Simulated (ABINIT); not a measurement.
# Si3NiP4 (I-42m): G0W0 with ABINIT, start to end

Wanted: ground state, empty states, screening and self-energy for Si3NiP4 (I-42m).

Main program and level: ABINIT 10.8.3; LDA and many-body steps on it, plane waves.

**1. The starting structure**

It takes space group I-42m (No. 121, tetragonal). The conventional cell has a = 5.160 Å, b = 5.160 Å, c = 10.350 Å, α = 90.00°, β = 90.00°, γ = 90.00°. Si has 4 P at 2.24 Å nearest. Nearest to Si lie 4 P at 2.28 Å. Nearest to Ni lie 4 P at 2.16 Å. P has 1 Ni at 2.16 Å and 3 Si at 2.24 to 2.28 Å nearest. Farther neighbours are not listed.

Structure file:

```cif
data_structure
_symmetry_space_group_name_H-M 'P 1'
_symmetry_Int_Tables_number 1
_cell_length_a 6.3319
_cell_length_b 6.3319
_cell_length_c 6.3319
_cell_angle_alpha 131.911
_cell_angle_beta 131.911
_cell_angle_gamma 70.370
_cell_volume 137.78
loop_
_atom_site_label
_atom_site_type_symbol
_atom_site_fract_x
_atom_site_fract_y
_atom_site_fract_z
_atom_site_occupancy
Si1 Si 0.50000 0.50000 0.00000 1
Si2 Si 0.25000 0.75000 0.50000 1
Si3 Si 0.75000 0.25000 0.50000 1
Ni4 Ni 0.00000 0.00000 0.00000 1
P5 P 0.63860 0.12420 0.00000 1
P6 P 0.87580 0.87580 0.51440 1
P7 P 0.12420 0.63860 0.00000 1
P8 P 0.36140 0.36140 0.48560 1
```

The cell and positions come from the Crystallography Open Database and are kept as given unless a step says otherwise.

**2. Ground state**

This step: ABINIT 10.8.3; DFT, LDA, plane waves, norm-conserving pseudopotentials.

The ground-state density comes first.

Input file run.abi:

```
acell 3*1.0 Angstrom
rprim 
  -2.579900000000 2.579900000000 5.175000000000
  2.579900000000 -2.579900000000 5.175000000000
  2.579900000000 2.579900000000 -5.175000000000
ntypat 3
znucl 14 28 15
natom 8
typat 1 1 1 2 3 3 3 3
xred 
  0.500000000000 0.500000000000 0.000000000000
  0.250000000000 0.750000000000 0.500000000000
  0.750000000000 0.250000000000 0.500000000000
  0.000000000000 0.000000000000 0.000000000000
  0.638600000000 0.124200000000 0.000000000000
  0.875800000000 0.875800000000 0.514400000000
  0.124200000000 0.638600000000 0.000000000000
  0.361400000000 0.361400000000 0.485600000000
pp_dirpath "pseudos"
pseudos "Si.upf, Ni.upf, P.upf"
ecut 45
ngkpt 4 4 4
nshiftk 1
shiftk 0 0 0
kptopt 1
chksymbreak 0
nband 33
occopt 1
tolvrs 1e-08
nstep 60
prtwf 0
optforces 0
optstress 0
indata_prefix "in"
outdata_prefix "out"
tmpdata_prefix "tmp"
```

Run with:

```
$ OMP_NUM_THREADS=1 mpirun -n 4 abinit run.abi > log
```

Numbers of over 12 decimals in the logs are rounded to 6 here.

The log of the run:

```text
.Version 10.8.3 of ABINIT. v10.8.2 released Aug 2026.

 Symmetries : space group I-4 2 m (#121); Bravais tI (body-center tetrag.)
================================================================================
 Values of the parameters that define the memory need of the present run
     intxc =       0    ionmov =       0      iscf =       7    lmnmax =       6
     lnmax =       6     mgfft =      75  mpssoang =       3    mqgrid =    3001
     natom =       8  nloc_mem =       1    nspden =       1   nspinor =       1
    nsppol =       1      nsym =       8    n1xccc =    2501    ntypat =       3
    occopt =       1   xclevel =       1
-    mband =          33        mffmem =           1         mkmem =           4
       mpw =       13427          nfft =      421875          nkpt =          13
================================================================================
  Rough estimation (10% accuracy) of disk space for files :
================================================================================

--------------------------------------------------------------------------------
------------- Echo of variables that govern the present computation ------------
--------------------------------------------------------------------------------
 -outvars: echo values of preprocessed input variables --------
            acell      1.8897261259E+00  1.8897261259E+00  1.8897261259E+00 Bohr

      chksymbreak           0
             ecut      4.50000000E+01 Hartree
-          fftalg         312

              ixc       -1012
              kpt      0.00000000E+00  0.00000000E+00  0.00000000E+00
                       2.50000000E-01  0.00000000E+00  0.00000000E+00
                       5.00000000E-01  0.00000000E+00  0.00000000E+00
                       2.50000000E-01  2.50000000E-01  0.00000000E+00
                       5.00000000E-01  2.50000000E-01  0.00000000E+00
                      -2.50000000E-01  2.50000000E-01  0.00000000E+00
                       5.00000000E-01  5.00000000E-01  0.00000000E+00
                       2.50000000E-01  2.50000000E-01  2.50000000E-01
                      -2.50000000E-01  2.50000000E-01  2.50000000E-01
                       5.00000000E-01  5.00000000E-01  2.50000000E-01
                      -2.50000000E-01  5.00000000E-01  2.50000000E-01
[...]
kptrlatt        4    0    0      0    4    0      0    0    4
          kptrlen      3.90024355E+01
P           mkmem           4
            natom           8
            nband          33
            ngfft          75      75      75
             nkpt          13
            nstep          60
             nsym           8
           ntypat           3
              occ      2.000000  2.000000  2.000000  2.000000  2.000000  2.000000
                       2.000000  2.000000  2.000000  2.000000  2.000000  2.000000
                       2.000000  2.000000  2.000000  2.000000  2.000000  2.000000
                       2.000000  2.000000  2.000000  2.000000  2.000000  2.000000
                       2.000000  0.000000  0.000000  0.000000  0.000000  0.000000
[...]
optforces           0
        optstress           0
            prtwf           0
            rprim     -2.5799000000E+00  2.5799000000E+00  5.1750000000E+00
[...]
spgroup         121

           tolvrs      1.00000000E-08

             xred      5.0000000000E-01  5.0000000000E-01 -1.0795284546E-17
[...]
znucl       14.00000   28.00000   15.00000

================================================================================

 chkinp: Checking input parameters for consistency.

================================================================================
== DATASET  1 ==================================================================
-   mpi_nproc: 4, omp_nthreads: 1 (-1 if OMP is not activated)

--- !DatasetInfo
iteration_state: {dtset: 1, }
dimensions: {natom: 8, nkpt: 13, mband: 33, nsppol: 1, nspinor: 1, nspden: 1, mpw: 13427, }
cutoff_energies: {ecut:  45.0, pawecutdg:  -1.0, }
electrons: {nelect:   5.00000000E+01, charge:   0.00000000E+00, occopt:   1.00000000E+00, tsmear:   1.00000000E-02, }

 Real(R)+Recip(G) space primitive vectors, cartesian coordinates (Bohr,Bohr^-1):
 R(1)= -4.8753044  4.8753044  9.7793327  G(1)=  0.0000000  0.1025577  0.0511282
 R(2)=  4.8753044 -4.8753044  9.7793327  G(2)=  0.1025577  0.0000000  0.0511282
 R(3)=  4.8753044  4.8753044 -9.7793327  G(3)=  0.1025577  0.1025577  0.0000000
 Unit cell volume ucvol=  9.2976393E+02 bohr^3
 Angles (23,13,12)=  1.31910791E+02  1.31910791E+02  7.03699595E+01 degrees

 getcut: wavevector=  0.0000  0.0000  0.0000  ngfft=  75  75  75
         ecut(hartree)=     45.000   => boxcut(ratio)=   2.04828

--- Pseudopotential description ------------------------------------------------
- Si Generated using ONCVPSP code by D. R. Hamann
- 14.00000   4.00000  180309                  znucl, zion, pspdat
12 -1012 2 -1 1510                            pspcod,pspxc,lmax,lloc,mmax
     nproj     2     2     2
  pspatm : epsatm=    6.67003958
         --- l  ekb(1:nproj) -->
[...]
pspatm: atomic psp has been read  and splines computed

- Ni Generated using ONCVPSP code by D. R. Hamann
- 28.00000  18.00000  201201                  znucl, zion, pspdat
[...]
- P Generated using ONCVPSP code by D. R. Hamann
- 15.00000   5.00000  180309                  znucl, zion, pspdat
12 -1012 2 -1 1298                            pspcod,pspxc,lmax,lloc,mmax
     nproj     2     2     2
  pspatm : epsatm=    7.03163270
         --- l  ekb(1:nproj) -->
[...]
pspatm: atomic psp has been read  and splines computed

   3.39067299E+03                                ecore*ucvol(ha*bohr**3)
--------------------------------------------------------------------------------

_setup2: Arith. and geom. avg. npw (full set) are   13406.734   13406.727

================================================================================

--- !BeginCycle
iteration_state: {dtset: 1, }
solver: {iscf: 7, nstep: 60, nline: 4, wfoptalg: 0, }
tolerances: {tolvrs: 1.00E-08, }

     iter   Etot(hartree)      deltaE(h)  residm     vres2
 ETOT  1  -198.81027915188    -1.988E+02 1.267E-01 8.690E+04
 ETOT  2  -193.04080554241     5.769E+00 1.787E-01 2.546E+05
 ETOT  3  -203.82032409641    -1.078E+01 7.299E-02 7.262E+04
 ETOT  4  -205.95758979549    -2.137E+00 2.709E-02 3.825E+04
 ETOT  5  -207.81336690250    -1.856E+00 1.935E-02 7.841E+03
 ETOT  6  -207.72102964459     9.234E-02 1.247E-02 8.905E+03
 ETOT  7  -198.21205718973     9.509E+00 2.429E-02 1.368E+05
 ETOT  8  -206.52749511460    -8.315E+00 4.343E-03 2.208E+04
 ETOT  9  -208.30763647874    -1.780E+00 5.612E-03 7.978E+02
 ETOT 10  -208.34048274412    -3.285E-02 1.954E-03 3.494E+02
[...]
ETOT 20  -208.36118819054     1.899E-09 1.386E-05 1.459E-04
 ETOT 21  -208.36118819667    -6.130E-09 1.725E-05 2.312E-05
 ETOT 22  -208.36118819784    -1.165E-09 8.701E-06 9.819E-08
 ETOT 23  -208.36118819784    -2.302E-12 9.242E-06 3.788E-08
 ETOT 24  -208.36118819785    -7.873E-12 7.743E-06 9.210E-09

 At SCF step   24       vres2   =  9.21E-09 < tolvrs=  1.00E-08 =>converged.

--- !ResultsGS
iteration_state: {dtset: 1, }
comment   : Summary of ground state results
lattice_vectors:
- [ -4.8753044,   4.8753044,   9.7793327, ]
- [  4.8753044,  -4.8753044,   9.7793327, ]
- [  4.8753044,   4.8753044,  -9.7793327, ]
lattice_lengths: [  11.96547,   11.96547,   11.96547, ]
lattice_angles: [131.911, 131.911,  70.370, ] # degrees, (23, 13, 12)
lattice_volume:   9.2976393E+02
convergence: {deltae: -7.873E-12, res2:  9.210E-09, residm:  7.743E-06, diffor:  0.000E+00, }
etotal    :  -2.08361188E+02
entropy   :   0.00000000E+00
fermie    :   2.44153470E-01
cartesian_stress_tensor: null
pressure_GPa: null
xred      :
- [  5.0000E-01,   5.0000E-01,  -1.0795E-17, Si]
- [  2.5000E-01,   7.5000E-01,   5.0000E-01, Si]
- [  7.5000E-01,   2.5000E-01,   5.0000E-01, Si]
- [  0.0000E+00,   0.0000E+00,   0.0000E+00, Ni]
- [  6.3860E-01,   1.2420E-01,   1.1703E-17,  P]
- [  8.7580E-01,   8.7580E-01,   5.1440E-01,  P]
- [  1.2420E-01,   6.3860E-01,  -2.8172E-17,  P]
- [  3.6140E-01,   3.6140E-01,   4.8560E-01,  P]
cartesian_forces: null
force_length_stats: {min: null, max: null, mean: null, }

 Integrated electronic density in atomic spheres:
 ------------------------------------------------
 Atom  Sphere_radius  Integrated_density
[...]
================================================================================

 ----iterations are completed or convergence reached----

 Mean square residual over all n,k,spin=   28.640E-09; max=  77.431E-07
 reduced coordinates (array xred) for    8 atoms
[...]
0.000000000000      0.000000000000      0.000000000000
       0.638600000000      0.124200000000      0.000000000000
       0.875800000000      0.875800000000      0.514400000000
       0.124200000000      0.638600000000     -0.000000000000
       0.361400000000      0.361400000000      0.485600000000
 rms dE/dt=  0.0000E+00; max dE/dt=  0.0000E+00; dE/dt below (all hartree)
    1       0.000000000000      0.000000000000      0.000000000000
    2       0.000000000000      0.000000000000      0.000000000000
    3       0.000000000000      0.000000000000      0.000000000000
    4       0.000000000000      0.000000000000      0.000000000000
    5       0.000000000000      0.000000000000      0.000000000000
    6       0.000000000000      0.000000000000      0.000000000000
    7       0.000000000000      0.000000000000      0.000000000000
    8       0.000000000000      0.000000000000      0.000000000000

 cartesian coordinates (angstrom) at end:
    1     -0.000000    -0.000000     5.175000
    2      2.579900     0.000000     2.587500
    3      0.000000     2.579900     2.587500
    4      0.000000     0.000000     0.000000
    5     -1.327101     1.327101     3.947490
    6      1.327101     1.327101     6.402510
    7      1.327101    -1.327101     3.947490
    8      1.252799     1.252799     1.227510
 length scales=  1.889726125908  1.889726125908  1.889726125908 bohr
              =  1.000000000000  1.000000000000  1.000000000000 angstroms
 prteigrs : about to open file out_EIG
 Fermi (or HOMO) energy (hartree) =   0.24415   Average Vxc (hartree)=  -0.38006
 Eigenvalues (hartree) for nkpt=  13  k points:
 kpt#   1, nband= 33, wtk=  0.01563, kpt=  0.0000  0.0000  0.0000 (reduced coord)
  -3.51834   -2.07921   -2.07921   -2.07812   -0.28785   -0.16565   -0.16228   -0.16228
  -0.09828   -0.08763    0.01720    0.02090    0.04571    0.04571    0.05820    0.09282
   0.09282    0.12306    0.13168    0.13168    0.16144    0.18380    0.22904    0.24415
   0.24415    0.26259    0.26951    0.32327    0.32327    0.32693    0.33238    0.37028
   0.37028
 prteigrs : prtvol=0 or 1, do not print more k-points.

--- !EnergyTerms
iteration_state     : {dtset: 1, }
comment             : Components of total free energy in Hartree
kinetic             :  9.38723730821944E+01
hartree             :  9.19702848013934E+01
xc                  : -3.42018621118911E+01
Ewald energy        : -1.04028324013763E+02
psp_core            :  3.64681064599987E+00
local_psp           : -2.39042451911156E+02
non_local_psp       : -2.05780186906255E+01
total_energy        : -2.08361188197848E+02
total_energy_eV     : -5.66979677072317E+03
band_energy         : -1.78919718778512E+01

== END DATASET(S) ==============================================================
================================================================================

 -outvars: echo values of variables after computation  --------
           etotal     -2.0836118820E+02
            nband          33
             nkpt          13
          spgroup         121
 [... the other variables as echoed above ...]

 Calculation completed.
```

It took 4.2 min on 4 MPI ranks of Arm Neoverse V1, shared host; peak memory 0.74 GiB.

This step gave:

* total energy: -5669.7968 eV
* gap: 0.3001 eV
* k of the valence top: 0, 0, 0
* k of the conduction bottom: 0.5, 0.5, 0.5
* least direct gap: 0.5018 eV

The gap is indirect, with the least direct gap 0.20 eV higher.

(Continued in part 2 of 3.)

[Paths, hosts, dates, memory and timing lines, banners, echoed tables and standing remarks are left out of the program output.]

[Logs are printed without paths, hosts, clocks, repeated set-up lines and the standing remarks that a program may print on its own settings, such as how far it seeks lower states.]

[Runs of the session that timed out or met a known fault of the program may be left out.]

[Hosts, paths, dates, database ids (printed as entryN), source tags and the programs' standing remarks are cut or masked in the printed files.]

[G0W0 gaps are taken among the corrected bands and points alone; a level outside them can change the order at an edge.]

[Where the unnamed code stands beside ABINIT at settings called matched, ABINIT's density can come from a denser mesh and the files from another edition; pairs whose starting gaps differed by over 0.03 eV were left out, so agreement reads better than it is.]
